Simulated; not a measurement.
# LuVO4 (I4_1/amd): V_O-H, q = +2, part 2 of 2

How does the lattice of LuVO4 (I4_1/amd) respond to V_O-H at charge +2, and which states lie at the filling edge? The model is a cell of 24 host atoms with 1 O taken out and 1 H put in.

Plane-wave PAW DFT, r2SCAN; relaxation and single points of a defect supercell at fixed charge in a uniform background.

So far. Step 2 (Geometry, r2SCAN): Neighbours of the added atoms: H24: V7 1.67, Lu4 2.34, O21 2.53 Å.

## Step 3: Single point on the relaxed structure

Level of this step: plane-wave PAW DFT, r2SCAN; single point of a charged defect supercell on the structure relaxed with r2SCAN; PAW set soft_1.

The relaxed structure is kept and the sampling changed to a 2×2×2 shifted mesh. This run also reports how far each state near the gap is spread, and the spin density at the nuclei.

The sampling is now a 2×2×2 shifted mesh.

The input, qp2_M1.point/input.yaml:

```yaml
crystal:
  checkpoint: "../qp2_M1.relax.run"
  host: checkpoint
total_charge: 2
basis:
  ecutwfc: 500
  xc_grid: 2
hamiltonian:
  xc: r2scan
  pseudopotentials: { kind: paw, paw: { folder: soft_1 } }
kpoints:
  mp_grid: { grid: [2, 2, 2], shift: [0.5, 0.5, 0.5] }
magnetization:
  spin_polarized: true
  initial_magnetization: 1
  spin_locking: { lock_magnetization: hard }
scf:
  occupations: { method: fermi_dirac, width: 0.01 }
  max_iter: 100
output:
  forces: true
  eigenvalues: true
  charged_corrections:
    epsilon: [4.18, 4.18, 5.02]
    static_epsilon: [10.08, 10.08, 17.57]
    defect_position: [0.813122, 0.5, 0.574667]
  eigenstates: { localisation: true }
  populations: true
  efg: {}
checkpoint:
  read: "../qp2_M1.relax.run"
  write: "../qp2_M1.point.run"
  compress: false
  write_wavefunctions: false
  write_every: 100000
```

Run with:

```
$ dft run input.yaml --threads 8 --pin off --max-ram 15073MiB --backend cpu --events-out ev --progress --plain --runs-dir out
```

Numbers of over 12 decimals in the logs are rounded to 6 here.

The program printed:

```text
[...]
crystal.checkpoint: the structure is that of <dir>, a `relax` run, at its step 8: its result, under r2scan at a charge of 2 e; 24 atoms read, 0 with a starting moment; crystal.structure_sha256 for this input is
Lu: projections on atomic orbitals take those of the free atom [Kr 4d10] 4f14 5s2 5p6 5d1 6s2, of charge +0.00 (hamiltonian.pseudopotentials.projection_atoms); the dataset's partial waves leave at most 4.6e-5 of an orbital's norm unspanned inside its sphere
Lu: output.efg is read without spin–orbit coupling, which moves field gradients at and beside such atoms by some per cent and up to a factor of two; PAW files take it under magnetization.noncollinear and magnetization.spin_orbit
[...]
Crystal: 24 atoms, lattice volume = 305.843 Å³
Basis set: ecut = 500 eV, 7771 PW (Γ), exchange–correlation on 108×108×96 points (8 copies of the dense FFT grid, shifted against one another)
Bands: 146, of which v1, the nominal top of the filled ones, is band 121 counted from 1 (120 counted from 0)
Symmetry: 1 space group operations
[...]
k-points: 4 of 8 (time reversal used)
[...]
Stability of the state it starts from, as read at its close in the collinear treatment: not read, because the mixer in use, unlike msr1, does not test its closes by its own steps (another_mixer); its run was given moments
Starting moments: Σ|m| = 1 μB on 24 of 24 sites; this step starts from the density that it was given
[...]
SCF iter  12: F=-79241.882957 eV  HF=-79241.882957 eV  |F-HF|=2.87e-8  |Δ(HF+E_count)|=   6.64e-8  Δρ=2.89e-6 (↑2.76e-6 ↓2.89e-6)  dr2=6.05e-8  dr2_τ=1.22e-9  dr2_m=4.37e-10  M=1.000 μB ∫|m|=1.498 μB  ethr=4.15e-11  ⟨swp⟩=4.8  Hψ=4273  notcnv=0
SCF 1 converged in 12 iterations: F = -79241.882957 eV  dr2 = 6.05e-8
[...]
this state was not tested for a lower state beside it, because the mixer in use, unlike msr1, does not test its closes by its own steps (another_mixer; see scf.mixing.algorithm and scf.lower_state_search)
SCF converged after 12 iterations
Magnetization: 1.0000 μB (121.0000 up, 120.0000 down)
Absolute magnetization: 1.5029 μB (∫|ρ↑−ρ↓|, with the PAW one-centre terms)
[...]
Per-site moments (μB) at R_I (Å): [(0.00540152, 0.912749), (0.00584691, 0.927259), (0.0042157, 0.924771), [... 21 left out ...]
Free energy (F): -79241.882957 eV
[...]
Internal energy: -79241.882945 eV  (E = F + TS)
E sigma→0 (E₀):  -79241.882951 eV
Entropy (-TS):   -0.000012 eV (-0.000 meV/atom)
Fermi energy:    7.220282 (↑ 8.772856, ↓ 7.220282) eV
[...]
--- Forces (eV/Å), atoms counted from 1 ---
  atom   1  Lu    -0.00552717     0.02820148    -0.00452089
  atom   2  Lu    -0.03294839     0.03719606    -0.00538089
  [... 1 atom left out ...]
  atom   4  Lu     0.03310473    -0.04545622    -0.01655626
  [... 2 atoms left out ...]
  atom   7  V      0.02207618     0.09342212     0.00041467
  [... 1 atom left out ...]
  atom   9  O     -0.02037360    -0.01792218    -0.01119787
  [... 2 atoms left out ...]
  atom  12  O     -0.00072343    -0.00740631     0.04141383
  [... 1 atom left out ...]
  atom  14  O     -0.03867847    -0.01569516    -0.03115164
  [... 1 atom left out ...]
  atom  16  O      0.00119864    -0.04366279    -0.03272300
  [... 4 atoms left out ...]
  atom  21  O     -0.02811453    -0.00797124     0.02188739
  atom  22  O      0.01140882    -0.04878201     0.01742274
  [... 1 atom left out ...]
  atom  24  H     -0.01051764    -0.01292181     0.00091505
  max |Σ_I F_I| component: 2.46e-3 eV/Å
--- PAW observables at the nuclei: V_zz in 10²¹ V/m², potentials from the cell's mean, atoms counted from 1 ---
  atom   1  Lu V_zz =   +19.843481   η = 0.0439   by run symmetry: allowed
            electrostatic potential = -13870.920207 V   contact ρ = 7981553.110502 e/Å³   contact ρ_s (e/Å³): all electrons -0.195175, valence -0.120476
  [... 4 lines on atoms farther from the defect left out ...]
  atom   4  Lu V_zz =   -16.861075   η = 0.9462   by run symmetry: allowed
[...]
atom   7  V  V_zz =    -6.673145   η = 0.9230   by run symmetry: allowed
[...]
atom   9  O  V_zz =    -4.178671   η = 0.8607   by run symmetry: allowed
[...]
atom  12  O  V_zz =    -1.443171   η = 0.4556   by run symmetry: allowed
[...]
atom  14  O  V_zz =    -1.537105   η = 0.3288   by run symmetry: allowed
[...]
atom  16  O  V_zz =    +2.681527   η = 0.9149   by run symmetry: allowed
[...]
atom  21  O  V_zz =    +1.527118   η = 0.4589   by run symmetry: allowed
[...]
atom  22  O  V_zz =    +2.643870   η = 0.9007   by run symmetry: allowed
[...]
atom  24  H  V_zz =    +1.016436   η = 0.2458   by run symmetry: allowed
[...]
F Makov-Payne    = n/a  (the rows are of the electrons' constant alone; dft place-levels tells what screens the charge)
[...]
--- Band table (eV; the first three rows and the last of 8) ---
[...]
[... further k-points left out ...]
--- Löwdin populations: 24 sites ---
  site symbol       q [e]    m [muB]
     0     Lu     23.7950    -0.0048
     1     Lu     23.7760    -0.0119
  [... 1 atom left out ...]
     3     Lu     23.7589    -0.0071
  [... 2 atoms left out ...]
     6      V     11.4740    -0.0072
  [... 1 atom left out ...]
     8      O      6.5450     0.0136
  [... 2 atoms left out ...]
    11      O      6.5809     0.0637
  [... 1 atom left out ...]
    13      O      6.5799     0.0703
  [... 1 atom left out ...]
    15      O      6.5310     0.0072
  [... 4 atoms left out ...]
    20      O      6.5883     0.0932
    21      O      6.5316     0.0071
  [... 1 atom left out ...]
    23      H      1.2373     0.0005
  spilling = 0.002445 (of n_electrons = 241.000000)
```

It took 29 s on 8 threads of Arm Neoverse V1, shared host; peak memory 2.4 GiB; 3.5 min of CPU time.

Reading the cycles: dr2 is the Hartree energy of the density residual (eV), the measure of convergence; HF is the Harris–Foulkes estimate of the energy, which meets the free energy F at convergence.

Under r2SCAN at a 2×2×2 shifted mesh the largest force component on this structure is 0.17 eV/Å, so it isn't at rest in these settings.

States next to the filling edge at the first k-point, on the run's own zero (eigenstates.tsv). The participation number counts the atoms that a state is spread over, of 24; bands count from 0.

```csv
spin,band,energy (eV),occupation,participation,largest share on,share
down,114,6.736,1.00,15.6,Lu2,0.10
down,115,6.833,1.00,14.9,O12,0.16
down,116,6.959,1.00,16.0,O14,0.10
down,117,7.006,1.00,11.8,O17,0.15
down,118,7.046,1.00,12.0,O15,0.13
down,119,7.109,1.00,12.6,O13,0.12
down,120,7.322,0.00,12.2,O17,0.13
down,121,10.604,0.00,2.5,V7,0.61
down,122,10.632,0.00,2.6,V7,0.60
down,123,11.159,0.00,7.9,V6,0.24
down,124,11.217,0.00,4.5,V6,0.43
up,115,6.703,1.00,16.6,O9,0.10
up,116,6.726,1.00,13.8,O21,0.14
up,117,6.764,1.00,16.1,O11,0.13
up,118,6.883,1.00,11.5,O15,0.15
up,119,6.898,1.00,14.0,O14,0.11
up,120,6.950,1.00,14.0,O23,0.10
up,121,10.606,0.00,2.5,V7,0.61
up,122,10.637,0.00,2.6,V7,0.61
up,123,11.177,0.00,7.4,V6,0.25
up,124,11.232,0.00,4.4,V6,0.43
up,125,11.373,0.00,5.1,V5,0.34
```

Under r2SCAN at the first k-point of a 2×2×2 shifted mesh, the highest filled state is spin down, spread over 13 of 24 atoms, and the lowest empty one, 0.21 eV above it, is spin down, spread over 12 of 24 atoms.

Löwdin populations of the atoms near the centre, and their excess over far atoms of the same element, which can also hold differences between inequivalent host sites (the log counts sites from 0):

```csv
atom,distance from the centre (Å),electrons,excess
H24,0.05,1.237,-
V7,1.72,11.474,0.078
Lu4,2.30,23.759,-0.013
O21,2.48,6.588,0.028
Lu1,2.51,23.795,0.023
O9,2.57,6.545,-0.015
O16,2.81,6.531,-0.029
O22,2.82,6.532,-0.028
```

The largest moments in the atoms' spheres: O10 0.13, O17 0.11, O20 0.10, O23 0.09, O19 0.09, O13 0.08 μB.

Isotropic hyperfine couplings from the contact spin densities (Fermi contact term with core polarisation, no dipolar part), the largest:

```csv
atom,isotope,distance from the centre (Å),contact spin density (e/Å³),A (MHz)
V8,51V,4.60,-0.128,-22.3
Lu2,175Lu,4.29,-0.288,-21.8
V5,51V,3.76,-0.107,-18.7
Lu3,175Lu,4.56,-0.240,-18.1
Lu4,175Lu,2.30,-0.203,-15.3
Lu1,175Lu,2.51,-0.195,-14.8
O10,17O,4.73,0.142,-12.7
O17,17O,3.25,0.125,-11.2
V6,51V,3.42,-0.0561,-9.8
O20,17O,4.40,0.108,-9.7
```

## Step 4: A series in k-mesh

qp2_M1.s0/input.yaml, as its differences from qp2_M1.point/input.yaml of step 3:

```diff
@@ -11,3 +11,3 @@
 kpoints:
-  mp_grid: { grid: [2, 2, 2], shift: [0.5, 0.5, 0.5] }
+  mp_grid: { grid: [1, 1, 1] }
 magnetization:
@@ -26,8 +26,5 @@
     defect_position: [0.813122, 0.5, 0.574667]
-  eigenstates: { localisation: true }
-  populations: true
-  efg: {}
 checkpoint:
   read: "../qp2_M1.relax.run"
-  write: "../qp2_M1.point.run"
+  write: "../qp2_M1.s0.run"
   compress: false
```

Single points on the same structure, on Arm Neoverse V1, shared host:

```csv
setting,threads,energy less the last (eV),largest force (eV/Å),SCF cycles,time,peak memory (GiB)
1x1x1 Gamma,8,0.1955,0.560,16,7.2 s,0.80
1x1x1 zone corner,8,-0.1952,0.638,21,8.5 s,0.99
2x2x2 Gamma,8,-0.0043,0.227,17,27 s,2.5
2x2x2 shifted,8,0.0021,0.171,12,25 s,2.3
3x3x3 Gamma,8,0.0000,0.185,16,89 s,3.0
```

From the caveats of place-levels on the r2SCAN run of this state at a 2×2×2 shifted mesh, each cut to its opening words:

- charge +2 (1 μB): it parts from the run at its places by a charge that spreads by about 1.9 Å along one vector (1.1 Å or more is wide), by its potential at epsilon [4.18, 4.18, [...]
- charge +2 (1 μB): a band-filling correction moves a carrier to the host's band edge, which changes its energy by -0.012 eV
- charge +2 (1 μB): its alignment with the host at atomic sites is doubtful: the mean over the far sites moves by +0.0670 eV from their farther parts to their nearer, more than [...]
- charge +2 (1 μB): its displacements don't fall off away from the defect: farther atoms stand 0.032 Å off the host's places
- charge +2 (1 μB): flagged: stability check not made

## Step 5: Outcome

* charge: +2
* total moment: 1.00 μB, locked in the input
* energy gained in the first finished relaxation of this state as set up: 0.61 eV, from the start as set up
* largest displacement from the places given at the start: 0.15 Å
* atoms nearest to the centre: H 0.05, V 1.72, Lu 2.30, O 2.48, Lu 2.51, O 2.57 Å
* highest filled state at the first k-point: spin down, spread over 13 of 24 atoms
* lowest empty state at the first k-point: 0.21 eV above it, spin down, spread over 12 of 24 atoms
* largest moment in an atom's sphere: 0.13 μB on O10

At charge +2 the cell relaxes by 0.61 eV from its start (a figure that depends in part on that start) in its first finished relaxation; after the last one (r2SCAN) atoms stand up to 0.15 Å from the places given at the start; at the first k-point the highest filled state is spread over 13 of 24 atoms and the lowest empty one lies 0.21 eV above it. place-levels (r2SCAN) holds charge +2 at 1 μB, and puts (+2/+1) at -0.01 eV (with band filling) above the valence top, with a gap of 3.34 eV. The energy fell by 0.607 eV from the randomly displaced start; against the sites as typed, O21 ends farthest off, by 0.15 Å, once the mean shift is taken out. Against a neutral run at the same places, place-levels reads the difference in charge as wide (1.89 Å where it is widest against the cell, wide from 1.08 Å); the carrier so read can be that of either run. Under r2SCAN at a 2×2×2 shifted mesh, the place-levels run that reads this state adds a band-filling term of -0.01 eV, which it does where it finds carriers beyond a band edge of the host. Under r2SCAN the spin or a carrier reads as spread out; as far as it is, those hyperfine couplings shrink as the cell grows and aren't those of a centre alone. What this leaves open: the images are only 6.2 Å apart; r2SCAN makes the gap too small and tends to spread out bound carriers; spin–orbit coupling, which can matter with heavy atoms, is left out; force components of up to 0.17 eV/Å remain in a run at the final settings.

[Logs are printed without paths, hosts, clocks, repeated set-up lines and the standing remarks that a program may print on its own settings, such as how far it seeks lower states.]

[Hosts, paths, dates, database ids (printed as entryN), source tags and the programs' standing remarks are cut or masked in the printed files.]

[A defect's name tells the site on which it was built; relaxed atoms can leave that site.]

[For some hosts the program warned that the k-mesh of the response run may be too coarse for force constants and the static dielectric constant; such warnings are not shown here.]
